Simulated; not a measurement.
## Au (Fm-3m, 1 atom in the cell): vibrational entropy S against temperature, fitted and tested on a withheld row

The database entry behind the starting cell differs from later determinations by our own check (0.1 to 0.3 % short, probably kX units), so it need not match the best structure at ambient conditions.

System: Au (Fm-3m, 1 atom in the cell), 1 Au in the cell. Cell as run: a = 2.887, b = 2.887, c = 2.887 Å, angles 60.0, 60.0, 60.0°, 1 atoms. From the study “Lattice dynamics of Au (Fm-3m, 1 atom in the cell)”.

Method: DFT PBEsol, scalar-relativistic, plane waves, PAW. Settings shared by all rows: cutoff 420 eV, 24×24×24 k-mesh, 4×4×4 q-mesh, Methfessel-Paxton occupations, smearing width 0.2 eV. Spin-orbit coupling is left out, which can matter for the heavy elements here. These are harmonic frequencies at zero temperature: anharmonic shifts, linewidths and thermal expansion are left out.

Harmonic thermodynamic functions per atom, from the density of states. Interpolated from a 4×4×4 q mesh.

Results; the value marked ? is withheld:

| temperature (K) | vibrational entropy S (J/mol-atom/K) |
| --- | --- |
| 0 | 0.00 |
| 50 | 9.66 |
| 100 | 22.57 |
| 200 | 38.50 |
| 300 | 48.35 |
| 400 | 55.43 |
| 500 | ? |
| 600 | 65.48 |
| 700 | 69.31 |
| 800 | 72.63 |
| 900 | 75.56 |
| 1000 | 78.18 |

Q: Fit the rows given and predict the vibrational entropy S at temperature = 500 K.

**Law.** At high temperature the harmonic entropy is S = 3R [ln(T/θ₀) + 1] + b/T², with kθ₀ the geometric mean of ħω, so S − 3R ln T is a straight line in 1/T² (3R = 24.943 J/(mol K), T in K). Only rows from 300 K up are used. In symbols, S − 3R ln T = c0 + c1 (10⁴/T²), with vibrational entropy S in J/mol-atom/K.

**Fit.** Least squares on 7 rows: the means are 0.0371096 for 10⁴/T² and -94.0659 for S − 3R ln T; the sums about the means are Sxx = 0.00829651 and Sxy = 0.0161881. So c1 = Sxy/Sxx = 1.9512 and c0 = -94.0659 − c1 × 0.0371096 = -94.1383.

| temperature (K) | 10⁴/T² | S − 3R ln T | computed | fit | computed − fit |
| --- | --- | --- | --- | --- | --- |
| 300 | 0.11111 | -93.9217 | 48.35 | 48.350 | 0.000 |
| 400 | 0.0625 | -94.0175 | 55.43 | 55.431 | -0.001 |
| 600 | 0.027778 | -94.0812 | 65.48 | 65.477 | 0.003 |
| 700 | 0.020408 | -94.0962 | 69.31 | 69.308 | 0.002 |
| 800 | 0.015625 | -94.1069 | 72.63 | 72.629 | 0.001 |
| 900 | 0.012346 | -94.1149 | 75.56 | 75.561 | -0.001 |
| 1000 | 0.01 | -94.1229 | 78.18 | 78.184 | -0.004 |

The intercept is 3R (1 − ln θ₀), so θ₀ = exp(1 − c0/3R) = 118 K, or 82.3 cm⁻¹.

**Prediction.** At temperature = 500 K, 10⁴/T² = 0.04, the fit gives S − 3R ln T = -94.0603, so the law predicts 60.953 J/mol-atom/K. The computed value is 60.95 J/mol-atom/K, within one unit of its last digit of the prediction. The row lies between fitted rows, so this is an interpolation.

Measured cost: 4.8 min on 4 threads of Arm Neoverse V2, shared host (DFPT phonons, PBEsol, Au, 1 atom, k-mesh 24×24×24, cutoff 420 eV, q-mesh 4×4×4).

[Hosts, paths, dates, database ids (printed as entryN), source tags and the programs' standing remarks are cut or masked in the printed files.]
